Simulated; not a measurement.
# The vacancy V_F in LaOF (R-3m) at charge 0, part 2 of 2

Wanted: the geometry of V_F at charge 0 in LaOF (R-3m), and the states that it brings. We take a cell of 36 host atoms with 1 F taken out.

Plane-wave PAW DFT, r2SCAN; relaxation and single points of a defect supercell.

So far: Set-up; Relaxing the atoms, r2SCAN.

## 3. Single point

Level of this step: plane-wave PAW DFT, r2SCAN; single point of a neutral defect supercell on the structure relaxed with r2SCAN.

This run also reports how far each state near the gap is spread, and the spin density at the nuclei.

File q0_M1.point/input.yaml:

```yaml
crystal:
  checkpoint: "../q0_M1.relax.run"
  host: checkpoint
basis:
  ecutwfc: 500
  xc_grid: 2
hamiltonian:
  xc: r2scan
kpoints:
  mp_grid: { grid: [1, 1, 1] }
magnetization:
  spin_polarized: true
  initial_magnetization: 1
  spin_locking: { lock_magnetization: hard }
scf:
  occupations: { method: fixed }
  max_iter: 60
output:
  forces: true
  eigenvalues: true
  charged_corrections:
    epsilon: [3.76, 3.76, 3.45]
    static_epsilon: [16.54, 16.54, 14.88]
    defect_position: [0.564671, 0.376447, 0.611976]
  eigenstates: { localisation: true }
  populations: true
  efg: {}
checkpoint:
  read: "../q0_M1.relax.run"
  write: "../q0_M1.point.run"
  compress: false
  write_wavefunctions: false
  write_every: 100000
```

Launch:

```
$ dft run input.yaml --threads 4 --pin off --max-ram 6594MiB --backend cpu --events-out ev --progress --plain --runs-dir out
```

Numbers of over 12 decimals in the logs are rounded to 6 here.

The program printed:

```text
[...]
crystal.checkpoint: the structure is that of <dir>, a `relax` run, at its step 5: its result, under r2scan at a charge of 0 e; 35 atoms read, 0 with a starting moment; crystal.structure_sha256 for this input is
La: projections on atomic orbitals take those of the free atom [Kr 4d10] 4f0 5s2 5p6 5d1 6s2, of charge +0.00 (hamiltonian.pseudopotentials.projection_atoms); the dataset's partial waves leave at most 1.9e-5 of an orbital's norm unspanned inside its sphere
La: output.efg is read without spin–orbit coupling, which moves field gradients at and beside such atoms by some per cent and up to a factor of two; PAW files take it under magnetization.noncollinear and magnetization.spin_orbit
[...]
Crystal: 35 atoms, lattice volume = 574.143 Å³
Basis set: ecut = 500 eV, 14589 PW (Γ), exchange–correlation on 120×180×108 points (8 copies of the dense FFT grid, shifted against one another)
Bands: 176, of which v1, the nominal top of the filled ones, is band 141 counted from 1 (140 counted from 0)
Symmetry: 1 space group operations
[...]
k-points: 1
[...]
Stability of the state it starts from, as read at its close in the collinear treatment: not read, because the mixer in use, unlike msr1, does not test its closes by its own steps (another_mixer); its run was given moments
Starting moments: Σ|m| = 1 μB on 35 of 35 sites; this step starts from the density that it was given
[...]
SCF iter   1: F=—  HF=-90985.794441 eV  |F-HF|=—  |Δ(HF+E_count)|=         —  Δρ=6.04e-7 (↑5.98e-7 ↓6.04e-7)  dr2=6.34e-9  dr2_τ=1.06e-10  dr2_m=3.84e-12  M=1.000 μB ∫|m|=1.040 μB  β_m=1.20  ethr=7.15e-12  ⟨swp⟩=3.5  Hψ=874  notcnv=0
[...]
SCF iter   2: F=-90985.794441 eV  HF=-90985.794441 eV  |F-HF|=2.66e-9  |Δ(HF+E_count)|=   1.96e-9  Δρ=4.55e-7 (↑4.54e-7 ↓4.55e-7)  dr2=3.89e-9  dr2_τ=5.92e-11  dr2_m=4.30e-13  M=1.000 μB ∫|m|=1.040 μB  ethr=2.26e-12  ⟨swp⟩=2.0  Hψ=620  notcnv=0
SCF 1 converged in 2 iterations: F = -90985.794441 eV  dr2 = 3.89e-9
[...]
this state was not tested for a lower state beside it, because the mixer in use, unlike msr1, does not test its closes by its own steps (another_mixer; see scf.mixing.algorithm and scf.lower_state_search)
SCF converged after 2 iterations
Magnetization: 1.0000 μB (141.0000 up, 140.0000 down)
Absolute magnetization: 1.0410 μB (∫|ρ↑−ρ↓|, with the PAW one-centre terms)
[...]
Per-site moments (μB) at R_I (Å): [(0.000953282, 0.989674), (0.038467, 0.985853), (0.00576163, 0.990787), [... 32 left out ...]
Free energy (F): -90985.794441 eV
[...]
Internal energy: -90985.794441 eV  (E = F + TS)
E sigma→0 (E₀):  -90985.794441 eV
Fermi energy:    11.023456 (↑ 11.023456, ↓ 7.665299) eV
[...]
--- Forces (eV/Å), atoms counted from 1 ---
  atom   1  La     0.00287807     0.00363304    -0.01457559
  atom   2  La    -0.00270324     0.00593687    -0.00230981
  [... 3 atoms left out ...]
  atom   6  F      0.00122687    -0.00638297    -0.00404680
  [... 1 atom left out ...]
  atom   8  La    -0.00717888    -0.01686656    -0.00494642
  atom   9  O     -0.00989372    -0.00206902    -0.00375896
  [... 2 atoms left out ...]
  atom  12  F      0.01794716    -0.00073641    -0.00315555
  [... 7 atoms left out ...]
  atom  20  La     0.00309527    -0.00057990     0.00197225
  atom  21  O     -0.00913643    -0.00246546    -0.00619973
  [... 2 atoms left out ...]
  atom  24  F     -0.00446761     0.00384976     0.00045523
  atom  25  La    -0.00221373    -0.00270566    -0.01626354
  [... 1 atom left out ...]
  atom  27  O      0.00298520    -0.00810558     0.01881388
  [... 8 atoms left out ...]
  max |Σ_I F_I| component: 5.76e-3 eV/Å
--- PAW observables at the nuclei: V_zz in 10²¹ V/m², potentials from the cell's mean, atoms counted from 1 ---
  [... 2 lines on atoms farther from the defect left out ...]
  atom   2  La V_zz =    +5.634517   η = 0.3077   by run symmetry: allowed
            electrostatic potential = -9875.084829 V   contact ρ = 2245801.951433 e/Å³   contact ρ_s (e/Å³): all electrons +2.949219, valence +2.922801
  [... 6 lines on atoms farther from the defect left out ...]
  atom   6  F  V_zz =    +0.746452   η = 0.3408   by run symmetry: allowed
[...]
atom   8  La V_zz =    +4.796463   η = 0.2161   by run symmetry: allowed
[...]
atom   9  O  V_zz =    +0.558107   η = 0.7518   by run symmetry: allowed
[...]
atom  12  F  V_zz =    +1.056677   η = 0.5701   by run symmetry: allowed
[...]
atom  20  La V_zz =    +6.058640   η = 0.1752   by run symmetry: allowed
[...]
atom  21  O  V_zz =    -0.487971   η = 0.8125   by run symmetry: allowed
[...]
atom  24  F  V_zz =    +0.927285   η = 0.6723   by run symmetry: allowed
[...]
atom  25  La V_zz =    +7.852052   η = 0.1524   by run symmetry: allowed
[...]
atom  27  O  V_zz =    +0.550566   η = 0.2326   by run symmetry: allowed
[...]
--- Band table (eV) ---
[...]
--- Löwdin populations: 35 sites ---
  site symbol       q [e]    m [muB]
     0     La      9.8637     0.0073
     1     La      9.9646     0.1999
  [... 3 atoms left out ...]
     5      F      7.4586     0.0040
  [... 1 atom left out ...]
     7     La      9.9654     0.1977
     8      O      6.6209     0.0021
  [... 2 atoms left out ...]
    11      F      7.4608     0.0046
  [... 7 atoms left out ...]
    19     La      9.9645     0.2084
    20      O      6.6204    -0.0000
  [... 2 atoms left out ...]
    23      F      7.4589     0.0042
    24     La      9.9787     0.2134
  [... 1 atom left out ...]
    26      O      6.6205     0.0062
  [... 8 atoms left out ...]
  spilling = 0.002496 (of n_electrons = 281.000000)
```

Wall time 14 s (4 threads of Arm Neoverse V2, shared host); peak memory 1.2 GiB.

From eigenstates.tsv, first k-point; energies on the run's zero. The participation number counts the atoms that a state is spread over, of 35; bands count from 0.

```tsv
spin	band	energy (eV)	occupation	participation	largest share on	share
down	134	7.381	1.00	14.2	O10	0.11
down	135	7.391	1.00	10.7	O16	0.15
down	136	7.422	1.00	14.9	O4	0.08
down	137	7.468	1.00	15.3	O21	0.08
down	138	7.662	1.00	14.5	O3	0.10
down	139	7.665	1.00	14.3	O10	0.10
down	140	12.335	0.00	13.2	La20	0.13
down	141	12.773	0.00	24.6	La2	0.07
down	142	12.796	0.00	24.8	La14	0.07
down	143	12.845	0.00	22.5	La7	0.09
down	144	12.861	0.00	21.9	La26	0.09
up	135	7.388	1.00	10.7	O16	0.16
up	136	7.417	1.00	14.9	O22	0.09
up	137	7.463	1.00	15.3	O21	0.08
up	138	7.656	1.00	14.6	O16	0.10
up	139	7.661	1.00	14.4	O9	0.09
up	140	11.024	1.00	9.9	La20	0.15
up	141	12.733	0.00	22.6	La2	0.08
up	142	12.786	0.00	25.1	La14	0.07
up	143	12.803	0.00	22.8	La2	0.09
up	144	12.848	0.00	22.4	La26	0.08
up	145	12.852	0.00	24.0	La30	0.07
```

Under r2SCAN at the zone centre alone, the highest filled state is spin up, spread over 10 of 35 atoms, and the lowest empty one, 1.31 eV above it, is spin down, spread over 13 of 35 atoms.

Löwdin populations of the atoms near the centre, and their excess over far atoms of the same element, which can also hold differences between inequivalent host sites (the log counts sites from 0):

```tsv
atom	distance from the centre (Å)	electrons	excess
La2	2.59	9.965	0.101
La20	2.59	9.964	0.101
La8	2.61	9.965	0.102
La25	2.62	9.979	0.115
F6	2.75	7.459	-0.001
F24	2.76	7.459	-0.001
F12	2.76	7.461	0.001
O9	2.88	6.621	-0.002
```

The largest moments in the atoms' spheres: La20 0.04, La8 0.04, La2 0.04, La25 0.03, F24 0.01, F12 0.01 μB.

Isotropic hyperfine couplings from the contact spin densities (Fermi contact term with core polarisation, no dipolar part), the largest:

```tsv
atom	isotope	distance from the centre (Å)	contact spin density (e/Å³)	A (MHz)
La25	139La	2.62	3.05	287.5
La20	139La	2.59	2.99	281.7
La2	139La	2.59	2.95	278.1
La8	139La	2.61	2.37	223.7
F6	19F	2.75	0.179	111.5
F12	19F	2.76	0.166	103.2
F24	19F	2.76	0.144	89.5
La7	139La	4.75	0.502	47.4
O3	17O	4.99	0.367	-33.0
La26	139La	4.80	0.328	31.0
```

From the caveats of place-levels on the r2SCAN run of this state at the zone centre alone, each cut to its opening words:

- charge 0 (1 μB): its only k-point is the zone centre, where a defect's energies can be off by tenths of an eV or more
- charge 0 (1 μB): flagged: stability check not made

## 4. Results

```json
{
 "charge": "0",
 "total moment": "1.00 μB, locked in the input",
 "energy gained in the first finished relaxation of this state as set up": "0.13 eV, from the randomly displaced start",
 "largest displacement from the ideal sites": "0.04 Å",
 "atoms nearest to the centre": "La 2.59, La 2.59, La 2.61, La 2.62, F 2.75, F 2.76, F 2.76 Å",
 "highest filled state at the first k-point": "spin up, spread over 10 of 35 atoms",
 "lowest empty state at the first k-point": "1.31 eV above it, spin down, spread over 13 of 35 atoms",
 "largest contact hyperfine coupling": "287 MHz (139La, La25)"
}
```

What this shows: At charge 0 the cell relaxes by 0.13 eV from its start (a figure that depends in part on that start) in its first finished relaxation; after the last one (r2SCAN) atoms stand up to 0.04 Å from the ideal sites; at the first k-point the highest filled state is spread over 10 of 35 atoms and the lowest empty one lies 1.31 eV above it. place-levels (r2SCAN) holds charge 0 at 1 μB, and puts (+1/0) at 3.49 eV and (0/−1) at 4.39 eV above the valence top, with a gap of 4.64 eV. The energy fell by 0.133 eV from the randomly displaced start; against the sites as typed, F6 ends farthest off, by 0.04 Å, once the mean shift is taken out. Limits: sampling at the zone centre alone can move energies of charged and open-shell states by tenths of an eV or more in cells of this size; the images are only 7.1 Å apart; r2SCAN makes the gap too small and tends to spread out bound carriers; spin–orbit coupling, which can matter with heavy atoms, is left out.

[Logs are printed without paths, hosts, clocks, repeated set-up lines and the standing remarks that a program may print on its own settings, such as how far it seeks lower states.]

[Hosts, paths, dates, database ids (printed as entryN), source tags and the programs' standing remarks are cut or masked in the printed files.]

[A defect's name tells the site on which it was built; relaxed atoms can leave that site.]

[For some hosts the program warned that the k-mesh of the response run may be too coarse for force constants and the static dielectric constant; such warnings are not shown here.]
